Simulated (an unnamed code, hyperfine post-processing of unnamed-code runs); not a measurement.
# EPR parameters of interstitial P atom in LaCl3

What spin and hyperfine couplings does interstitial P atom in LaCl3 have?

Calculated with the unnamed code; DFT, PBE, plane-wave PAW, PAW set soft_2, collinear spin, scalar-relativistic.

## Step 1: The starting structure

The cell holds 17 atoms: 4 La, 12 Cl and 1 P. Its edges and angles: a = 7.544 Å, b = 7.544 Å, c = 8.743 Å, α = 90.0°, β = 90.0°, γ = 120.0°. It derives from LaCl3. Nearest the centre at fractional (0.000, 0.000, 0.000): P17 at 0.00 Å, Cl14 at 2.89 Å, Cl9 at 2.89 Å, Cl12 at 2.89 Å, Cl15 at 2.89 Å, Cl7 at 2.89 Å, Cl6 at 2.89 Å, Cl10 at 4.23 Å.

## Step 2: Relaxing the centre

Bond lengths round the centre set its levels, so the positions are relaxed before any magnetic property is read; the host's cell is kept.

File input.yaml:

```yaml
crystal:
  lattice:
    - [-3.77200621, -6.5333064, 0.0]
    - [-3.77200621, 6.5333064, 0.0]
    - [0.0, 0.0, -8.74336148]
  atoms:
    - { symbol: La, position: [0.666666667, 0.333333333, 0.375] }
    - { symbol: La, position: [0.666666667, 0.333333333, 0.875] }
    - { symbol: La, position: [0.333333333, 0.666666667, 0.125] }
    - { symbol: La, position: [0.333333333, 0.666666667, 0.625] }
    - { symbol: Cl, position: [0.30359271, 0.389665, 0.375] }
    - { symbol: Cl, position: [0.30359271, 0.389665, 0.875] }
    - { symbol: Cl, position: [0.69640729, 0.610335, 0.125] }
    - { symbol: Cl, position: [0.69640729, 0.610335, 0.625] }
    - { symbol: Cl, position: [0.91392771, 0.30359271, 0.125] }
    - { symbol: Cl, position: [0.91392771, 0.30359271, 0.625] }
    - { symbol: Cl, position: [0.610335, 0.91392771, 0.375] }
    - { symbol: Cl, position: [0.610335, 0.91392771, 0.875] }
    - { symbol: Cl, position: [0.08607229, 0.69640729, 0.375] }
    - { symbol: Cl, position: [0.08607229, 0.69640729, 0.875] }
    - { symbol: Cl, position: [0.389665, 0.08607229, 0.125] }
    - { symbol: Cl, position: [0.389665, 0.08607229, 0.625] }
    - { symbol: P, position: [0.0, 0.0, 0.0], spin: 3.0 }
magnetization:
  spin_polarized: true
  initial_magnetization: 3
  spin_locking: { lock_magnetization: hard }
kpoints:
  mp_grid: { grid: [2, 2, 1] }
scf:
  lower_state_search: "off"
  occupations: { method: fermi_dirac, width: 0.01 }
hamiltonian:
  xc: pbe
output:
  efg:
    contact_densities: true
    quadrupole_moments_barn: { La: 0.206, Cl: -0.08112 }
  forces: true
relax:
  f_tol: 0.03
  max_steps: 40
```

Started as:

```console
dft run input.yaml --threads 2 --pin off --max-ram 5120MiB --backend cpu --events-out ev --progress --plain --runs-dir out
```

Numbers of over 12 decimals in the logs are rounded to 6 here.

Log:

```text
La: output.efg is read without spin–orbit coupling, which moves field gradients at and beside such atoms by some per cent and up to a factor of two; PAW files take it under magnetization.noncollinear and magnetization.spin_orbit
Engine: dft, aarch64-unknown-linux-gnu
Pseudopotentials: kind: paw
Pseudopotential: La, paw, valence charge 11, recommended cutoff 420 eV (normal), La.paw
Pseudopotential: Cl, paw, valence charge 7, recommended cutoff 420 eV (normal), Cl.paw
Pseudopotential: P, paw, valence charge 5, recommended cutoff 420 eV (normal), P.paw
Functional definition: PBE
  parameter kappa = 0.804
  parameter beta = 0.066725
  exchange = pbe_x(kappa = kappa, mu = beta*pi^2/3)
  correlation = pbe_c(beta = beta)
Crystal: 17 atoms, lattice volume = 430.937 Å³
Basis set: ecut = 420 eV, 8429 PW (Γ), exchange–correlation on 108×108×120 points (8 copies of the dense FFT grid, shifted against one another)
Bands: 85, of which v1, the nominal top of the filled ones, is band 67 counted from 1 (66 counted from 0)
Symmetry: 6 space group operations
Space group: P-3 (ITA 147), of the structure as read, at distance tolerance 7.6e-5 Å
Magnetic group: BNS 147.13 (UNI 1243), of the structure as read, at distance tolerance 7.6e-5 Å
k-points: 2 of 4
Non-local potential: La, projectors of the file, l = 0: 3, l = 1: 2, l = 2: 2, l = 3: 3
Non-local potential: Cl, projectors of the file, l = 0: 2, l = 1: 2, l = 2: 2
Non-local potential: P, projectors of the file, l = 0: 2, l = 1: 2, l = 2: 2
PAW form: soft (Blöchl's): semilocal exchange-correlation on the pseudo side does not see the compensation charge
[...]
--- PAW observables at the nuclei: V_zz in 10²¹ V/m², potentials from the cell's mean, atoms counted from 1 ---
[...]
atom  15  Cl V_zz =    -4.110905   η = 0.4283   by run symmetry: allowed   C_q = +8.0634 MHz
            electrostatic potential = -1776.574765 V   contact ρ = 24095.546470 e/Å³   contact ρ_s (e/Å³): all electrons +0.942645, valence +0.945764
[...]
atom  17  P  V_zz =    +1.444364   η = 0.0000   by run symmetry: allowed
            electrostatic potential = -1494.801502 V   contact ρ = 16035.430852 e/Å³   contact ρ_s (e/Å³): all electrons -1.213726, valence -2.217119
--- Band table (eV) ---
[...]
--- Relaxed structure (5 steps of the walk, 5 accepted, 0 SCFs on fresh bases) ---
  F+E_penalty+E_count = -38744.25734119 eV   max|allowed force component| = 1.323e-2 eV/Å
  atoms:
    - { symbol: La, position: [0.666667, 0.333333, 0.381282] }
    - { symbol: La, position: [0.666667, 0.333333, 0.871889] }
    - { symbol: La, position: [0.333333, 0.666667, 0.128111] }
    - { symbol: La, position: [0.333333, 0.666667, 0.618718] }
    - { symbol: Cl, position: [0.297069, 0.384790, 0.375693] }
    - { symbol: Cl, position: [0.320347, 0.406556, 0.869150] }
    - { symbol: Cl, position: [0.679653, 0.593444, 0.130850] }
    - { symbol: Cl, position: [0.702931, 0.615210, 0.624307] }
    - { symbol: Cl, position: [0.913791, 0.320347, 0.130850] }
    - { symbol: Cl, position: [0.912279, 0.297069, 0.624307] }
    - { symbol: Cl, position: [0.615210, 0.912279, 0.375693] }
    - { symbol: Cl, position: [0.593444, 0.913791, 0.869150] }
    - { symbol: Cl, position: [0.087721, 0.702931, 0.375693] }
    - { symbol: Cl, position: [0.086209, 0.679653, 0.869150] }
    - { symbol: Cl, position: [0.406556, 0.086209, 0.130850] }
    - { symbol: Cl, position: [0.384790, 0.087721, 0.624307] }
    - { symbol: P, position: [-2.845378227751714e-19, -3.7825076181014553e-19, 0] }
[key lines of the parts left out:]
SCF converged after 5 iterations
Magnetization: 3.0000 μB (68.0000 up, 65.0000 down)
Free energy (F): -38744.257341 eV
Fermi energy:    7.788295 (↑ 7.807923, ↓ 6.389640) eV
```

It took 30 s on 2 threads of Arm Neoverse V1, shared host; peak memory 0.84 GiB.

Step by step:

```tsv
step	energy less that of the first step (eV)	largest force component (eV/Å)
1	0.0000	0.4620
2	-0.1833	0.1410
3	-0.1957	0.2464
4	-0.2044	0.0428
5	-0.2049	0.0132
```

The run keeps the 6 symmetry operations that it works with, so distortions that break them were not tested.

The atoms that moved most (Å):

```tsv
atom	dx	dy	dz	length
Cl6	-0.127	0.001	0.051	0.137
Cl14	0.063	-0.110	0.051	0.137
Cl12	0.064	0.109	0.051	0.137
Cl9	-0.063	0.110	-0.051	0.137
Cl15	-0.064	-0.109	-0.051	0.137
Cl7	0.127	-0.001	-0.051	0.137
La1	0.000	0.000	-0.055	0.055
La4	0.000	0.000	0.055	0.055
```

The relaxation ends 12 meV an atom lower, with a largest force component of 0.013 eV/Å.

## Step 3: The spin density

One collinear run gives the spin density, also at the nuclei. The mesh is finer than in the relaxation.

File input.yaml:

```yaml
crystal:
  lattice:
    - [-3.77200621, -6.5333064, 0.0]
    - [-3.77200621, 6.5333064, 0.0]
    - [0.0, 0.0, -8.74336148]
  atoms:
    - { symbol: La, position: [0.6666666667, 0.3333333333, 0.3812823118] }
    - { symbol: La, position: [0.6666666667, 0.3333333333, 0.8718887504] }
    - { symbol: La, position: [0.3333333333, 0.6666666667, 0.1281112496] }
    - { symbol: La, position: [0.3333333333, 0.6666666667, 0.6187176882] }
    - { symbol: Cl, position: [0.2970694017, 0.3847904209, 0.3756930959] }
    - { symbol: Cl, position: [0.3203472933, 0.4065564488, 0.8691504148], spin: 0.04 }
    - { symbol: Cl, position: [0.6796527067, 0.5934435512, 0.1308495852], spin: 0.04 }
    - { symbol: Cl, position: [0.7029305983, 0.6152095791, 0.6243069041] }
    - { symbol: Cl, position: [0.9137908444, 0.3203472933, 0.1308495852], spin: 0.04 }
    - { symbol: Cl, position: [0.9122789808, 0.2970694017, 0.6243069041] }
    - { symbol: Cl, position: [0.6152095791, 0.9122789808, 0.3756930959] }
    - { symbol: Cl, position: [0.5934435512, 0.9137908444, 0.8691504148], spin: 0.04 }
    - { symbol: Cl, position: [0.0877210192, 0.7029305983, 0.3756930959] }
    - { symbol: Cl, position: [0.0862091556, 0.6796527067, 0.8691504148], spin: 0.04 }
    - { symbol: Cl, position: [0.4065564488, 0.0862091556, 0.1308495852], spin: 0.04 }
    - { symbol: Cl, position: [0.3847904209, 0.0877210192, 0.6243069041] }
    - { symbol: P, position: [0.0, 0.0, 0.0], spin: 1.86 }
magnetization:
  spin_polarized: true
  initial_magnetization: 3
  spin_locking: { lock_magnetization: hard }
kpoints:
  mp_grid: { grid: [2, 2, 2] }
scf:
  lower_state_search: "off"
  occupations: { method: fermi_dirac, width: 0.01 }
hamiltonian:
  xc: pbe
output:
  efg:
    contact_densities: true
    quadrupole_moments_barn: { La: 0.206, Cl: -0.08112 }
  forces: true
# [... lines on directions and stored grids left out ...]
```

Log:

```text
[...]
Crystal: 17 atoms, lattice volume = 430.937 Å³
Basis set: ecut = 420 eV, 8429 PW (Γ), exchange–correlation on 108×108×120 points (8 copies of the dense FFT grid, shifted against one another)
Bands: 85, of which v1, the nominal top of the filled ones, is band 67 counted from 1 (66 counted from 0)
Symmetry: 6 space group operations
[...]
k-points: 4 of 8
[...]
Starting moments: Σ|m| = 3 μB on 17 of 17 sites
[...]
SCF iter   1: F=—  HF=-38758.923558 eV  |F-HF|=—  |Δ(HF+E_count)|=         —  Δρ=9.29e-2 (↑9.29e-2 ↓4.10e-2)  dr2=1.78e2  dr2_m=3.66e0  M=3.000 μB ∫|m|=3.178 μB  β_m=0.30  ethr=3.10e-3  ⟨swp⟩=4.4  Hψ=2271  notcnv=0
[...]
SCF iter  11: F=-38744.276224 eV  HF=-38744.276224 eV  |F-HF|=3.09e-8  |Δ(HF+E_count)|=   9.00e-7  Δρ=1.75e-6 (↑1.75e-6 ↓1.52e-6)  dr2=6.88e-8  dr2_m=4.46e-10  M=3.000 μB ∫|m|=3.013 μB  ethr=7.52e-11  ⟨swp⟩=17.8  Hψ=6272  notcnv=0
SCF 1 converged in 11 iterations: F = -38744.276224 eV  dr2 = 6.88e-8
[...]
SCF converged after 11 iterations
Stability checked in part: among states of this total moment the steps that led to this state did not find it unstable. No probe was made; neither looks for a lower state of another moment (fixed_total_moment; see scf.lower_state_search)
Magnetization: 3.0000 μB (68.0000 up, 65.0000 down)
Absolute magnetization: 3.0123 μB (∫|ρ↑−ρ↓|, with the PAW one-centre terms)
[...]
Per-site moments (μB) at R_I (Å): [(0.030605, 1.199966), (0.014683, 1.207914), (0.014683, 1.207914), (0.030605, 1.199966), (0.0034686, 1.204754), (0.043566, 1.199966), (0.043566, 1.199966), (0.0034686, 1.204754), (0.043566, 1.199966), (0.0034686, 1.204754), (0.0034686, 1.204754), (0.043566, 1.199966), (0.0034686, 1.204754), (0.043566, 1.199966), (0.043566, 1.199966), (0.0034686, 1.204754), (1.854086, 1.247364)]
Free energy (F): -38744.276224 eV
[...]
Internal energy: -38744.276224 eV  (E = F + TS)
E sigma→0 (E₀):  -38744.276224 eV
Fermi energy:    7.786073 (↑ 7.814041, ↓ 6.381553) eV
[...]
--- Forces (eV/Å), atoms counted from 1 ---
  atom   1  La    -0.00000000    -0.00000000    -0.00935772
  atom   2  La    -0.00000000    -0.00000000    -0.00134485
  atom   3  La     0.00000000     0.00000000     0.00134485
  atom   4  La     0.00000000     0.00000000     0.00935772
  atom   5  Cl     0.00193795    -0.00246720    -0.00362155
  atom   6  Cl    -0.00211303    -0.01345693     0.00076303
  atom   7  Cl     0.00211303     0.01345693    -0.00076303
  atom   8  Cl    -0.00193795     0.00246720     0.00362155
  atom   9  Cl    -0.01271056    -0.00489853    -0.00076303
  atom  10  Cl    -0.00116768    -0.00291191     0.00362155
  atom  11  Cl    -0.00310563    -0.00044471    -0.00362155
  atom  12  Cl    -0.01059753     0.00855840     0.00076303
  atom  13  Cl     0.00116768     0.00291191    -0.00362155
  atom  14  Cl     0.01271056     0.00489853     0.00076303
  atom  15  Cl     0.01059753    -0.00855840    -0.00076303
  atom  16  Cl     0.00310563     0.00044471     0.00362155
  atom  17  P      0.00000000     0.00000000     0.00000000
  max |Σ_I F_I| component: 5.20e-18 eV/Å
[...]
atom   7  Cl V_zz =    -4.096226   η = 0.4808   by run symmetry: allowed   C_q = +8.0346 MHz
[...]
atom   9  Cl V_zz =    -4.096226   η = 0.4808   by run symmetry: allowed   C_q = +8.0346 MHz
[...]
atom  12  Cl V_zz =    -4.096226   η = 0.4808   by run symmetry: allowed   C_q = +8.0346 MHz
[...]
atom  14  Cl V_zz =    -4.096226   η = 0.4808   by run symmetry: allowed   C_q = +8.0346 MHz
[...]
atom  15  Cl V_zz =    -4.096226   η = 0.4808   by run symmetry: allowed   C_q = +8.0346 MHz
[...]
atom  17  P  V_zz =    +1.342872   η = 0.0000   by run symmetry: allowed
[...]
--- Band table (eV; the first three rows and the last of 8) ---
[...]
```

Run time: 24 s. Hardware: 2 threads; peak memory 1.1 GiB.

The cell carries 3.00 μB, as the input holds it. Largest moments in the spheres: P (atom 17) +1.85, Cl (atom 14) +0.04, Cl (atom 15) +0.04, Cl (atom 12) +0.04, Cl (atom 9) +0.04 μB.

Contact couplings follow from the printed spin densities as A_iso = (4μ₀/3h) μB g_N μN ρ_s(0)/2S.

## Step 4: The ladder

The results hang on the functional, so other levels are run on the same atoms.

Times are on 2 threads of Arm Neoverse V1, shared host.

```tsv
run	mesh	time	moment (μB)	g₁	g₂	g₃	A_iso ³¹P, atom 17 (MHz)	A_iso ³⁵Cl, atom 15 (MHz)
PBE	2×2×2	24 s	3.00	-	-	-	-108.8	20.5
HSE06	2×2×1	2.7 min	3.00	-	-	-	-99.1	20.6
LDA	2×2×2	19 s	3.00	-	-	-	-2.3	20.5
```

## Step 5: Parameters for the spectrum

The pieces are put together into a spin Hamiltonian.

S = 3/2; g wasn't computed and is set to the free-electron value. Hyperfine tensors: isotropic part from the all-electron contact density; dipolar part from the smooth density, without the atom's own one-centre part; atoms that lie as near to a second image of the centre are left out. Not all shells are listed.

```tsv
atoms	nucleus	from atom 17 (Å)	A_iso (MHz)	A₁	A₂	A₃
17	³¹P	0.00	-108.8	-108.8	-108.8	-108.7
6 7 9 12 14 15	³⁵Cl	3.02	20.5	20.1	20.1	21.2
```

No spectrum is given, since the couplings at hand are too rough for one.

## Step 6: Results

- centre: interstitial P atom, neutral cell
- spin: S = 3/2
- A on shell 1: ³¹P at the centre: -108.8, -108.8, -108.7 MHz
- A on shell 2: 6 × ³⁵Cl, 3.02 Å from atom 17: 20.1, 20.1, 21.2 MHz

In words: Interstitial P atom in LaCl3 has S = 3/2 (held by the input), and its largest isotropic coupling, -109 MHz, is to ³¹P, among the atoms that belong to one image of the centre. 62 % of the moment lies in the sphere of P (atom 17), which has 12 La at 4.50 to 5.48 Å round it. Contact couplings are scalar-relativistic, without spin-orbit terms, which matters on the heavy nuclei. The dipolar parts come from the smooth density alone and miss each atom's own share, so the anisotropy of the couplings is not to be trusted. One centre in a small periodic cell, at rest at 0 K; outer atoms feel several images of the centre at once, so their couplings are too large for a dilute crystal. 

[Logs are printed without paths, hosts, clocks, repeated set-up lines and the standing remarks that a program may print on its own settings, such as how far it seeks lower states.]

[Hosts, paths, dates, database ids (printed as entryN), source tags and the programs' standing remarks are cut or masked in the printed files.]
